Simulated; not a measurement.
## CaO (Fm-3m): Sb_Ca, q = +2

Wanted: the geometry of Sb_Ca at charge +2 in CaO (Fm-3m), and the states that it brings. We take a cell of 54 host atoms with 1 Ca taken out and 1 Sb put in.

Method: plane-wave PAW DFT, r2SCAN; relaxation and single points of a defect supercell at fixed charge in a uniform background.

## 1. The structure

The cell holds 54 atoms: 26 Ca, 27 O and 1 Sb. Cell: a = 10.173 Å, b = 10.173 Å, c = 10.173 Å, α = 60.0°, β = 60.0°, γ = 60.0°. It derives from CaO (space group Fm-3m). Nearest the centre at fractional (0.667, 0.667, 0.333): Sb51 at 0.00 Å, O28 at 2.40 Å, O44 at 2.40 Å, O32 at 2.40 Å, O34 at 2.40 Å, O46 at 2.40 Å, O50 at 2.40 Å, Ca21 at 3.39 Å. The cell carries charge +2.

Screening for the image-charge correction: ε∞ = 3.85, ε0 = 16.67, computed on the host (DFPT, PBEsol, on the r2SCAN cell), and a cell off the functional's own equilibrium shifts the ionic part.

The cell's shortest repeat is 10.2 Å.

The run is spin-polarised, with the moment locked to 1 μB.

## 2. Relaxation, r2SCAN

Random displacements of about 0.05 Å break the site symmetry at the start, so that the relaxation can reach a distorted minimum if there is one. Forces are taken at one point at (¼, ¼, ¼). The cell holds 2 electrons fewer than the neutral one, with a uniform background that keeps it neutral on the whole. The electron count is odd, so at least one spin is unpaired; this run locks the moment at 1 μB.

qp2_M1.relax/input.yaml reads:

```yaml
crystal:
  lattice:
    - [0.0, 7.19307716, 7.19307716]
    - [7.19307716, 0.0, 7.19307716]
    - [7.19307716, 7.19307716, 0.0]
  atoms:
    - { symbol: Ca, position: [0.0, 0.0, 0.0] }
    - { symbol: O, position: [0.16666667, 0.16666667, 0.16666667] }
    - { symbol: Ca, position: [0.0, 0.0, 0.33333333] }
    - { symbol: O, position: [0.16666667, 0.16666667, 0.5] }
    - { symbol: Ca, position: [0.0, 0.0, 0.66666667] }
    - { symbol: O, position: [0.16666667, 0.16666667, 0.83333333] }
    - { symbol: Ca, position: [0.0, 0.33333333, 0.0] }
    - { symbol: O, position: [0.16666667, 0.5, 0.16666667] }
    - { symbol: Ca, position: [0.0, 0.33333333, 0.33333333] }
    - { symbol: O, position: [0.16666667, 0.5, 0.5] }
    - { symbol: Ca, position: [0.0, 0.33333333, 0.66666667] }
    - { symbol: O, position: [0.16666667, 0.5, 0.83333333] }
    - { symbol: Ca, position: [0.0, 0.66666667, 0.0] }
    - { symbol: O, position: [0.16666667, 0.83333333, 0.16666667] }
    - { symbol: Ca, position: [0.0, 0.66666667, 0.33333333] }
    - { symbol: O, position: [0.16666667, 0.83333333, 0.5] }
    - { symbol: Ca, position: [0.0, 0.66666667, 0.66666667] }
    - { symbol: O, position: [0.16666667, 0.83333333, 0.83333333] }
    - { symbol: Ca, position: [0.33333333, 0.0, 0.0] }
    - { symbol: O, position: [0.5, 0.16666667, 0.16666667] }
    - { symbol: Ca, position: [0.33333333, 0.0, 0.33333333] }
    - { symbol: O, position: [0.5, 0.16666667, 0.5] }
    - { symbol: Ca, position: [0.33333333, 0.0, 0.66666667] }
    - { symbol: O, position: [0.5, 0.16666667, 0.83333333] }
    - { symbol: Ca, position: [0.33333333, 0.33333333, 0.0] }
    - { symbol: O, position: [0.5, 0.5, 0.16666667] }
    - { symbol: Ca, position: [0.33333333, 0.33333333, 0.33333333] }
    - { symbol: O, position: [0.5, 0.5, 0.5] }
    - { symbol: Ca, position: [0.33333333, 0.33333333, 0.66666667] }
    - { symbol: O, position: [0.5, 0.5, 0.83333333] }
    - { symbol: Ca, position: [0.33333333, 0.66666667, 0.0] }
    - { symbol: O, position: [0.5, 0.83333333, 0.16666667] }
    - { symbol: Ca, position: [0.33333333, 0.66666667, 0.33333333] }
    - { symbol: O, position: [0.5, 0.83333333, 0.5] }
    - { symbol: Ca, position: [0.33333333, 0.66666667, 0.66666667] }
    - { symbol: O, position: [0.5, 0.83333333, 0.83333333] }
    - { symbol: Ca, position: [0.66666667, 0.0, 0.0] }
    - { symbol: O, position: [0.83333333, 0.16666667, 0.16666667] }
    - { symbol: Ca, position: [0.66666667, 0.0, 0.33333333] }
    - { symbol: O, position: [0.83333333, 0.16666667, 0.5] }
    - { symbol: Ca, position: [0.66666667, 0.0, 0.66666667] }
    - { symbol: O, position: [0.83333333, 0.16666667, 0.83333333] }
    - { symbol: Ca, position: [0.66666667, 0.33333333, 0.0] }
    - { symbol: O, position: [0.83333333, 0.5, 0.16666667] }
    - { symbol: Ca, position: [0.66666667, 0.33333333, 0.33333333] }
    - { symbol: O, position: [0.83333333, 0.5, 0.5] }
    - { symbol: Ca, position: [0.66666667, 0.33333333, 0.66666667] }
    - { symbol: O, position: [0.83333333, 0.5, 0.83333333] }
    - { symbol: Ca, position: [0.66666667, 0.66666667, 0.0] }
    - { symbol: O, position: [0.83333333, 0.83333333, 0.16666667] }
    - { symbol: Sb, position: [0.66666667, 0.66666667, 0.33333333] }
    - { symbol: O, position: [0.83333333, 0.83333333, 0.5] }
    - { symbol: Ca, position: [0.66666667, 0.66666667, 0.66666667] }
    - { symbol: O, position: [0.83333333, 0.83333333, 0.83333333] }
  host:
    repeats: [3, 3, 3]
    atoms:
      - { symbol: Ca, position: [0.0, 0.0, 0.0] }
      - { symbol: O, position: [0.5, 0.5, 0.5] }
total_charge: 2
basis:
  ecutwfc: 500
  xc_grid: 2
hamiltonian:
  xc: r2scan
  pseudopotentials: { kind: paw, paw: { folder: soft_1 } }
kpoints:
  mp_grid: { grid: [1, 1, 1], shift: [0.25, 0.25, 0.25] }
magnetization:
  spin_polarized: true
  initial_magnetization: 1
  spin_locking: { lock_magnetization: hard }
scf:
  occupations: { method: fixed }
  max_iter: 80
output:
  forces: true
  charged_corrections:
    epsilon: 3.85
    static_epsilon: 16.67
    defect_position: [0.666667, 0.666667, 0.333333]
relax:
  f_tol: 0.02
  max_steps: 80
  random_displacement: { amplitude: 0.05, seed: 1114 }
checkpoint:
  write: "../qp2_M1.relax.run"
  compress: false
  write_wavefunctions: true
  write_every: 100000
```

The run is started by

```console
$ dft run input.yaml --threads 4 --pin off --max-ram 15073MiB --backend cpu --events-out ev --progress --plain --runs-dir out
```

Numbers of over 12 decimals in the logs are rounded to 6 here.

Output:

```text
[... repeated set-up lines and file paths are left out, and long positions are rounded to six places ...]
Warning: This run holds its total moment fixed (magnetization.spin_locking.lock_magnetization: hard) and mixes its density by anderson or broyden (scf.mixing.algorithm, typed or taken by auto). [...]
Engine: dft, aarch64-unknown-linux-gnu
Pseudopotentials: kind: paw
Pseudopotential: Ca, paw, valence charge 10, recommended cutoff 500 eV (meta_gga), soft_1/Ca.paw
Pseudopotential: O, paw, valence charge 6, recommended cutoff 500 eV (meta_gga), soft_1/O.paw
Pseudopotential: Sb, paw, valence charge 15, recommended cutoff 500 eV (meta_gga), soft_1/Sb.paw
Functional definition: r2SCAN
  parameter k0 = 0.174
  parameter k1 = 0.065
  parameter a1 = 4.9479
  exchange = r2scan_x(k0 = k0, k1 = k1, a1 = a1)
  correlation = r2scan_c
Crystal: 54 atoms, lattice volume = 744.345 Å³
Basis set: ecut = 500 eV, 18883 PW (Γ), exchange–correlation on 150×150×150 points (8 copies of the dense FFT grid, shifted against one another)
Bands: 272, of which v1, the nominal top of the filled ones, is band 218 counted from 1 (217 counted from 0)
Symmetry: 1 space group operations
k-points: 1
Non-local potential: Ca, projectors of the file, l = 0: 3, l = 1: 2, l = 2: 2
Non-local potential: O, projectors of the file, l = 0: 2, l = 1: 2, l = 2: 1
Non-local potential: Sb, projectors of the file, l = 0: 2, l = 1: 2, l = 2: 2, l = 3: 1
PAW form: soft (Blöchl's): semilocal exchange-correlation on the pseudo side does not see the compensation charge
PAW frozen core: Ca, regenerated for the run's functional (the file was generated under x = pbe(κ = 0.804, μ = 0.219515), c = pbe(β = 0.066725))
PAW frozen core: O, regenerated for the run's functional (the file was generated under x = pbe(κ = 0.804, μ = 0.219515), c = pbe(β = 0.066725))
PAW frozen core: Sb, regenerated for the run's functional (the file was generated under x = pbe(κ = 0.804, μ = 0.219515), c = pbe(β = 0.066725))
PAW one-centre angular grid: Ca, 302 points (default); XC on 160 Gauss nodes
PAW one-centre angular grid: O, 302 points (default); XC on 160 Gauss nodes
PAW one-centre angular grid: Sb, 590 points (default); XC on 160 Gauss nodes
Initial density: superposition of atomic densities (chi_scale 0.1, normalization cell, long waves kept (reshape's long-wave potential 0.28 eV rms))
Starting moments: Σ|m| = 1 μB on 54 of 54 sites
Initial wavefunctions: pseudopotential atomic-orbital guess
Functional: x = r2scan, c = r2scan; τ floored in thin density (d = 2e-4 eV/Å³)
SCF iter   1: F=—  HF=-69345.512773 eV  |F-HF|=—  |Δ(HF+E_count)|=         —  Δρ=4.49e-2 (↑4.25e-2 ↓4.49e-2)  dr2=8.29e1  dr2_τ=3.63e-1  dr2_m=6.24e-2  M=1.000 μB ∫|m|=1.071 μB  β_m=1.20  ethr=3.10e-3  ⟨swp⟩=5.0  Hψ=1666  notcnv=0  defer=108
preconditioner: auto → Resta (q_TF=auto, 2.495 Å⁻¹)  ε∞=3.1  [insulator: Δε(μ)=0.247 eV  Ē_g=18.485 eV  n_scr=180 (ndim 8)  ℏωp=26.6 eV  f_vac=0.000  ε∞_Penn≈3.1]
spin=Collinear: Resta preconditioning applied to the charge; magnetization (m = ρ↑ − ρ↓) channel mixes plain (no charge-response kernel on spin).
SCF iter   2: F=—  HF=-69333.719182 eV  |F-HF|=—  |Δ(HF+E_count)|=    1.18e1  Δρ=2.14e-2 (↑2.13e-2 ↓2.14e-2)  dr2=2.44e1  dr2_τ=2.04e-1  dr2_m=9.91e-3  M=1.000 μB ∫|m|=1.163 μB  β_m=1.20  ethr=3.10e-3  ⟨swp⟩=7.0  Hψ=1693  notcnv=0  defer=106  κ⁻¹=1.0e0(r=1)
SCF iter   3: F=—  HF=-69329.664082 eV  |F-HF|=—  |Δ(HF+E_count)|=    4.06e0  Δρ=1.23e-2 (↑1.23e-2 ↓1.22e-2)  dr2=7.13e0  dr2_τ=6.00e-2  dr2_m=2.63e-3  M=1.000 μB ∫|m|=1.197 μB  β_m=1.20  ethr=3.10e-3  ⟨swp⟩=7.5  Hψ=1325  notcnv=0  defer=102  κ⁻¹=8.5e-2(r=2)
SCF iter   4: F=—  HF=-69329.711833 eV  |F-HF|=—  |Δ(HF+E_count)|=   4.78e-2  Δρ=5.49e-3 (↑5.49e-3 ↓5.48e-3)  dr2=7.59e-1  dr2_τ=1.28e-2  dr2_m=2.81e-3  M=1.000 μB ∫|m|=1.233 μB  β_m=1.20  ethr=1.64e-3  ⟨swp⟩=6.0  Hψ=923  notcnv=0  defer=103  κ⁻¹=9.0e-3(r=3)
SCF iter   5: F=—  HF=-69329.810460 eV  |F-HF|=—  |Δ(HF+E_count)|=   9.86e-2  Δρ=3.57e-3 (↑3.57e-3 ↓3.56e-3)  dr2=3.02e-1  dr2_τ=5.37e-3  dr2_m=2.17e-4  M=1.000 μB ∫|m|=1.223 μB  β_m=1.20  ethr=1.74e-4  ⟨swp⟩=2.0  Hψ=777  notcnv=0  defer=105  κ⁻¹=2.3e-3(r=4)
SCF iter   6: F=—  HF=-69329.876252 eV  |F-HF|=—  |Δ(HF+E_count)|=   6.58e-2  Δρ=1.07e-3 (↑1.06e-3 ↓1.07e-3)  dr2=2.28e-2  dr2_τ=6.00e-4  dr2_m=4.37e-4  M=1.000 μB ∫|m|=1.238 μB  β_m=1.20  ethr=6.95e-5  ⟨swp⟩=3.0  Hψ=839  notcnv=0  defer=105  κ⁻¹=4.1e-4(r=5)
SCF iter   7: F=—  HF=-69329.882676 eV  |F-HF|=—  |Δ(HF+E_count)|=   6.42e-3  Δρ=5.12e-4 (↑4.92e-4 ↓5.12e-4)  dr2=4.28e-3  dr2_τ=1.21e-4  dr2_m=3.11e-5  M=1.000 μB ∫|m|=1.241 μB  β_m=1.20  ethr=5.24e-6  ⟨swp⟩=2.5  Hψ=671  notcnv=0  defer=105  κ⁻¹=1.3e-4(r=6)
SCF iter   8: F=—  HF=-69329.885490 eV  |F-HF|=—  |Δ(HF+E_count)|=   2.81e-3  Δρ=2.69e-4 (↑2.69e-4 ↓2.66e-4)  dr2=1.07e-3  dr2_τ=3.84e-5  dr2_m=3.59e-6  M=1.000 μB ∫|m|=1.242 μB  β_m=1.20  ethr=9.84e-7  ⟨swp⟩=2.0  Hψ=931  notcnv=0  defer=105  κ⁻¹=1.9e-5(r=7)
SCF iter   9: F=—  HF=-69329.886246 eV  |F-HF|=—  |Δ(HF+E_count)|=   7.56e-4  Δρ=1.21e-4 (↑1.21e-4 ↓1.21e-4)  dr2=1.83e-4  dr2_τ=8.01e-6  dr2_m=1.41e-6  M=1.000 μB ∫|m|=1.241 μB  β_m=1.20  ethr=2.46e-7  ⟨swp⟩=2.0  Hψ=884  notcnv=0  defer=105  κ⁻¹=3.1e-6(r=8)
SCF iter  10: F=—  HF=-69329.886395 eV  |F-HF|=—  |Δ(HF+E_count)|=   1.49e-4  Δρ=6.38e-5 (↑6.29e-5 ↓6.38e-5)  dr2=5.03e-5  dr2_τ=1.94e-6  dr2_m=2.20e-7  M=1.000 μB ∫|m|=1.240 μB  β_m=1.20  ethr=4.21e-8  ⟨swp⟩=3.0  Hψ=920  notcnv=0  defer=105  κ⁻¹=1.8e-6(r=8)
SCF iter  11: F=—  HF=-69329.886425 eV  |F-HF|=—  |Δ(HF+E_count)|=   2.94e-5  Δρ=1.38e-5 (↑1.32e-5 ↓1.38e-5)  dr2=2.63e-6  dr2_τ=7.13e-8  dr2_m=9.40e-8  M=1.000 μB ∫|m|=1.240 μB  β_m=1.20  ethr=2.30e-9  ⟨swp⟩=2.0  Hψ=1765  notcnv=0  κ⁻¹=6.2e-7(r=8)
SCF iter  12: F=-69329.886426 eV  HF=-69329.886426 eV  |F-HF|=2.34e-7  |Δ(HF+E_count)|=   1.15e-6  Δρ=7.06e-6 (↑6.87e-6 ↓7.06e-6)  dr2=8.79e-7  dr2_τ=1.70e-8  dr2_m=3.76e-9  M=1.000 μB ∫|m|=1.240 μB  ethr=6.04e-10  ⟨swp⟩=3.0  Hψ=1223  notcnv=0
SCF 1 converged in 12 iterations: F = -69329.886426 eV  dr2 = 8.79e-7
  greatest PAW one-centre occupation: 0.996 electrons in one spin orbital (limit 2), on the Sb atom at site 50 (counted from 0), in its partial waves of l = 2
relax step   1: F+E_penalty+E_count = -69329.88642601 eV  Δ(F+E_penalty+E_count) = +0.000e0 eV  max|allowed force component| = 1.852e0 eV/Å  Δτ_max = 0.0000 Å  (12 SCF iters, dr2 threshold 1.00e-5 eV, accepted)
[... the SCF cycles and remarks between the steps are left out from here to the last step ...]
relax step   2: F+E_penalty+E_count = -69330.92370890 eV  Δ(F+E_penalty+E_count) = -1.037e0 eV  max|allowed force component| = 1.374e0 eV/Å  Δτ_max = 0.1979 Å  (8 SCF iters, dr2 threshold 1.00e-4 eV, accepted)
relax step   3: F+E_penalty+E_count = -69331.73598104 eV  Δ(F+E_penalty+E_count) = -8.123e-1 eV  max|allowed force component| = 5.748e-2 eV/Å  Δτ_max = 0.1122 Å  (7 SCF iters, dr2 threshold 1.00e-4 eV, accepted)
relax step   4: F+E_penalty+E_count = -69331.73599020 eV  Δ(F+E_penalty+E_count) = -9.162e-6 eV  max|allowed force component| = 5.759e-2 eV/Å  Δτ_max = 0.0000 Å  (7 SCF iters, accepted)
SCF iter   1: F=—  HF=-69331.734985 eV  |F-HF|=—  |Δ(HF+E_count)|=         —  Δρ=2.34e-4 (↑1.55e-4 ↓2.34e-4)  dr2=7.58e-4  dr2_τ=2.19e-3  dr2_m=3.12e-5  M=1.000 μB ∫|m|=1.180 μB  β_m=1.20  ethr=3.33e-6  ⟨swp⟩=5.0  Hψ=974  notcnv=0  defer=104
SCF iter   2: F=—  HF=-69331.736335 eV  |F-HF|=—  |Δ(HF+E_count)|=   1.35e-3  Δρ=1.23e-4 (↑1.23e-4 ↓1.21e-4)  dr2=3.01e-4  dr2_τ=6.32e-6  dr2_m=4.53e-7  M=1.000 μB ∫|m|=1.180 μB  β_m=1.20  ethr=1.74e-7  ⟨swp⟩=2.0  Hψ=1022  notcnv=0  defer=104  κ⁻¹=1.0e0(r=1)
SCF iter   3: F=—  HF=-69331.736270 eV  |F-HF|=—  |Δ(HF+E_count)|=   6.55e-5  Δρ=7.13e-5 (↑6.85e-5 ↓7.13e-5)  dr2=8.43e-5  dr2_τ=1.83e-6  dr2_m=9.76e-8  M=1.000 μB ∫|m|=1.179 μB  β_m=1.20  ethr=6.93e-8  ⟨swp⟩=2.5  Hψ=833  notcnv=0  defer=96  κ⁻¹=3.2e-2(r=2)
SCF iter   4: F=—  HF=-69331.737721 eV  |F-HF|=—  |Δ(HF+E_count)|=   1.45e-3  Δρ=2.49e-5 (↑2.49e-5 ↓2.40e-5)  dr2=7.48e-6  dr2_τ=2.83e-7  dr2_m=2.54e-8  M=1.000 μB ∫|m|=1.179 μB  β_m=1.20  ethr=1.94e-8  ⟨swp⟩=2.0  Hψ=821  notcnv=0  defer=96  κ⁻¹=1.6e-3(r=3)
SCF iter   5: F=—  HF=-69331.737723 eV  |F-HF|=—  |Δ(HF+E_count)|=   2.09e-6  Δρ=1.09e-5 (↑1.05e-5 ↓1.09e-5)  dr2=1.73e-6  dr2_τ=5.73e-8  dr2_m=1.16e-8  M=1.000 μB ∫|m|=1.179 μB  β_m=1.20  ethr=1.72e-9  ⟨swp⟩=2.0  Hψ=702  notcnv=0  defer=96  κ⁻¹=3.4e-4(r=4)
SCF iter   6: F=—  HF=-69331.737723 eV  |F-HF|=—  |Δ(HF+E_count)|=   3.58e-7  Δρ=3.97e-6 (↑3.78e-6 ↓3.97e-6)  dr2=3.20e-7  dr2_τ=8.77e-9  dr2_m=4.21e-9  M=1.000 μB ∫|m|=1.179 μB  β_m=1.20  ethr=3.98e-10  ⟨swp⟩=2.0  Hψ=722  notcnv=0  defer=96  κ⁻¹=1.0e-4(r=5)
SCF iter   7: F=-69331.737724 eV  HF=-69331.737724 eV  |F-HF|=1.73e-8  |Δ(HF+E_count)|=   9.38e-8  Δρ=1.98e-6 (↑1.98e-6 ↓1.85e-6)  dr2=4.81e-8  dr2_τ=1.65e-9  dr2_m=2.34e-10  M=1.000 μB ∫|m|=1.179 μB  ethr=2.30e-11  ⟨swp⟩=4.0  Hψ=1535  notcnv=0
SCF 5 converged in 7 iterations: F = -69331.737724 eV  dr2 = 4.81e-8
relax step   5: F+E_penalty+E_count = -69331.73772353 eV  Δ(F+E_penalty+E_count) = -1.733e-3 eV  max|allowed force component| = 1.615e-2 eV/Å  Δτ_max = 0.0054 Å  (7 SCF iters, accepted)
NSCF: frozen V_eff on 1 k-points
the band table was solved once a step of the walk had ended and its energy, with any forces and stress, was formed, with the checks that follow a solve (2488 applications of the Hamiltonian). They found nothing against the state; [...]
iter 1 solved again at ethr=1.11e-11 eV; its pass at ethr=3.10e-3 eV (dr2=4.82e-8 eV) is discarded
SCF iter   1: F=—  HF=-69331.737724 eV  |F-HF|=—  |Δ(HF+E_count)|=         —  Δρ=1.98e-6 (↑1.98e-6 ↓1.85e-6)  dr2=4.81e-8  dr2_τ=1.65e-9  dr2_m=2.34e-10  M=1.000 μB ∫|m|=1.179 μB  β_m=1.20  ethr=1.11e-11  ⟨swp⟩=1.0  Hψ=1510  notcnv=0
SCF iter   2: F=-69331.737724 eV  HF=-69331.737724 eV  |F-HF|=1.14e-8  |Δ(HF+E_count)|=   1.08e-8  Δρ=1.40e-6 (↑1.38e-6 ↓1.40e-6)  dr2=2.73e-8  dr2_τ=8.76e-10  dr2_m=9.82e-12  M=1.000 μB ∫|m|=1.179 μB  ethr=1.11e-11  ⟨swp⟩=3.0  Hψ=1094  notcnv=0
SCF 6 converged in 2 iterations: F = -69331.737724 eV  dr2 = 2.73e-8
NSCF: frozen V_eff on 1 k-points
the band table was solved once a step of the walk had ended and its energy, with any forces and stress, was formed, with the checks that follow a solve (1777 applications of the Hamiltonian). They found nothing against the state; [...]
SCF converged after 2 iterations
Stability not checked: this state was not tested for a lower state beside it, because the mixer in use, unlike msr1, does not test its closes by its own steps (another_mixer; see scf.mixing.algorithm and scf.lower_state_search)
Magnetization: 1.0000 μB (218.0000 up, 217.0000 down)
Absolute magnetization: 1.1412 μB (∫|ρ↑−ρ↓|, with the PAW one-centre terms)
Spin contamination: 0.0025 ħ² per cell (⟨S²⟩ above its minimum at these occupations)
Per-site moments (μB) at R_I (Å): [(0.00332451, 0.979381), (-6.513052980317307e-5, 0.982824), (-2.194836903933325e-5, 0.990989), [... 51 left out ...]
Free energy (F): -69331.737724 eV
Harris-Foulkes:  -69331.737724 eV  (|F-HF|=1.14e-8)
Internal energy: -69331.737724 eV  (E = F + TS)
E sigma→0 (E₀):  -69331.737724 eV
Fermi energy:    9.438051 (↑ 9.438051, ↓ 7.555363) eV
--- Per-component energies (eV) ---
  E_band       = -3068.173202
  E_kinetic    = 11396.520130
  E_local      = -24925.809766  (includes V_loc(G=0)·N_el)
  E_nonlocal   = 4110.215942
  E_hartree    = 8426.106329
  E_xc         = -5349.336456
  E_vxc        = -7584.914474  (∫ρ·V_xc dr)
  E_paw        = -31656.582688  (= ΣΔE_a)
  E_vpaw       = -3382.889354  (= ΣTr[D̂ρ^β])
  E_aug_tail   = 0.007266  (compensation charges beyond the density's cutoff)
  E_vtau       = 466.483804  (kinetic-family band-sum trace: ∫τ·v_τ [+ j·A + Jᵃ·Aᵃ] dr)
  E_ewald      = -31326.764823
  E_core_change = -6.093657  (= ΣΔE_core)
  E_smearing   = -0.000000  (= −TS)
  E_closure    = -0.000000  (closes the sum)
  E_deformation_potential = 38.691034  (in the stress; not in F)
  Σ components = -69331.737724   (vs F -69331.737724, Δ=0.00e0)
--- Forces (eV/Å), atoms counted from 1 ---
  atom   1  Ca    -0.00275682     0.00008977     0.00276168
  atom   2  O      0.00990528    -0.00614158    -0.00528321
  [... 25 atoms left out ...]
  atom  28  O      0.00670150     0.00278983    -0.00610061
  [... 3 atoms left out ...]
  atom  32  O      0.00801543    -0.00640736     0.00306774
  atom  33  Ca    -0.00128973     0.00045928    -0.00287233
  atom  34  O     -0.00250619    -0.00163164    -0.00192686
  atom  35  Ca    -0.00450911    -0.00179600    -0.00334056
  [... 8 atoms left out ...]
  atom  44  O     -0.01035194     0.00196146     0.00192069
  atom  45  Ca    -0.00028862     0.00679825     0.00237238
  atom  46  O      0.00142741    -0.00275698    -0.00389681
  [... 3 atoms left out ...]
  atom  50  O      0.00038344     0.00106206     0.00131490
  atom  51  Sb     0.00014159    -0.00565942     0.01616894
  [... 3 atoms left out ...]
  max |Σ_I F_I| component: 2.40e-2 eV/Å
--- Charged-cell corrections in eV (Makov–Payne, q = +2.000 e, ε = 16.670) ---
  F (periodic)     = -69331.737724  (uncorrected; the corrections below are reported, never added to it)
  E_corr1          = +0.550589  (monopole, q²α_M/2εL)
  F Makov-Payne    = -69331.187134  (F + E_corr1; no measured alignment; for a localised charge, not one spread in a band: unchecked)
  no potential alignment in this run, which stands beside a crystal: run the host's input off dft write-host-input, and read the two finished runs by dft place-levels (neither reads a slab, a wire or a sheet, whose cell leaves a vacuum)
--- Band table (eV) ---
  k-point 0 ↑: bands = ["-31.5131", "-31.4749", "-31.4716", "-31.4710", [... 264 left out ...] "16.0544", "16.0549", "16.0857", "16.1213"]
  k-point 0 ↓: bands = ["-31.5082", "-31.4700", "-31.4666", "-31.4660", [... 264 left out ...] "16.0624", "16.0628", "16.0917", "16.1276"]
--- Relaxed structure (5 steps of the walk, 5 accepted, 0 SCFs on fresh bases) ---
  F+E_penalty+E_count = -69331.73772353 eV   max|allowed force component| = 1.615e-2 eV/Å
  atoms:
    - { symbol: Ca, position: [0.002119, 0.001309, -0.001596] }
    - { symbol: O, position: [0.167333, 0.166137, 0.165757] }
    [... 25 atoms left out ...]
    - { symbol: O, position: [0.513771, 0.512751, 0.486834] }
    [... 3 atoms left out ...]
    - { symbol: O, position: [0.514151, 0.819170, 0.180373] }
    - { symbol: Ca, position: [0.330442, 0.666294, 0.333398] }
    - { symbol: O, position: [0.511900, 0.821155, 0.488445] }
    - { symbol: Ca, position: [0.330603, 0.666500, 0.670015] }
    [... 8 atoms left out ...]
    - { symbol: O, position: [0.819933, 0.513394, 0.180655] }
    - { symbol: Ca, position: [0.667004, 0.329555, 0.333422] }
    - { symbol: O, position: [0.821929, 0.511185, 0.488161] }
    [... 3 atoms left out ...]
    - { symbol: O, position: [0.821384, 0.820501, 0.178846] }
    - { symbol: Sb, position: [0.666992, 0.665925, 0.333270] }
    [... 3 atoms left out ...]
```

Wall time 3.4 min (4 threads of Arm Neoverse V1, shared host); peak memory 3.2 GiB.

The steps of the relaxation:

```csv
step,energy less that of the first step (eV),largest force component (eV/Å)
1,0.0000,1.8524
2,-1.0373,1.3745
3,-1.8496,0.0575
4,-1.8496,0.0576
5,-1.8513,0.0161
```

The atoms that moved most (Å, from the sites as typed, ahead of the random displacement, the mean shift of all atoms taken out):

```csv
atom,dx,dy,dz,length
O44,0.199,0.000,0.000,0.199
O32,-0.002,0.196,0.000,0.196
O28,-0.001,0.000,0.191,0.191
O50,-0.003,-0.003,-0.178,0.179
O46,-0.003,-0.172,-0.002,0.172
O34,-0.169,-0.002,-0.002,0.169
Ca49,-0.025,-0.026,0.000,0.036
Ca45,-0.025,-0.001,-0.025,0.035
```

The largest force component ends at 0.0161 eV/Å, within the tolerance of 0.02 eV/Å. The energy fell by 1.85 eV, counted from the randomly displaced start.

Neighbours of Sb51 at the end:

```csv
atom,distance (Å)
O44,2.195
O32,2.199
O28,2.204
O50,2.222
O46,2.229
O34,2.233
Ca45,3.421
Ca33,3.421
Ca49,3.422
Ca47,3.422
Ca9,3.423
Ca15,3.424
Ca35,3.424
Ca13,3.424
Ca37,3.424
Ca21,3.425
```

(Continued in part 2 of 2.)

[Logs are printed without paths, hosts, clocks, repeated set-up lines and the standing remarks that a program may print on its own settings, such as how far it seeks lower states.]

[Hosts, paths, dates, database ids (printed as entryN), source tags and the programs' standing remarks are cut or masked in the printed files.]

[A defect's name tells the site on which it was built; relaxed atoms can leave that site.]

[For some hosts the program warned that the k-mesh of the response run may be too coarse for force constants and the static dielectric constant; such warnings are not shown here.]
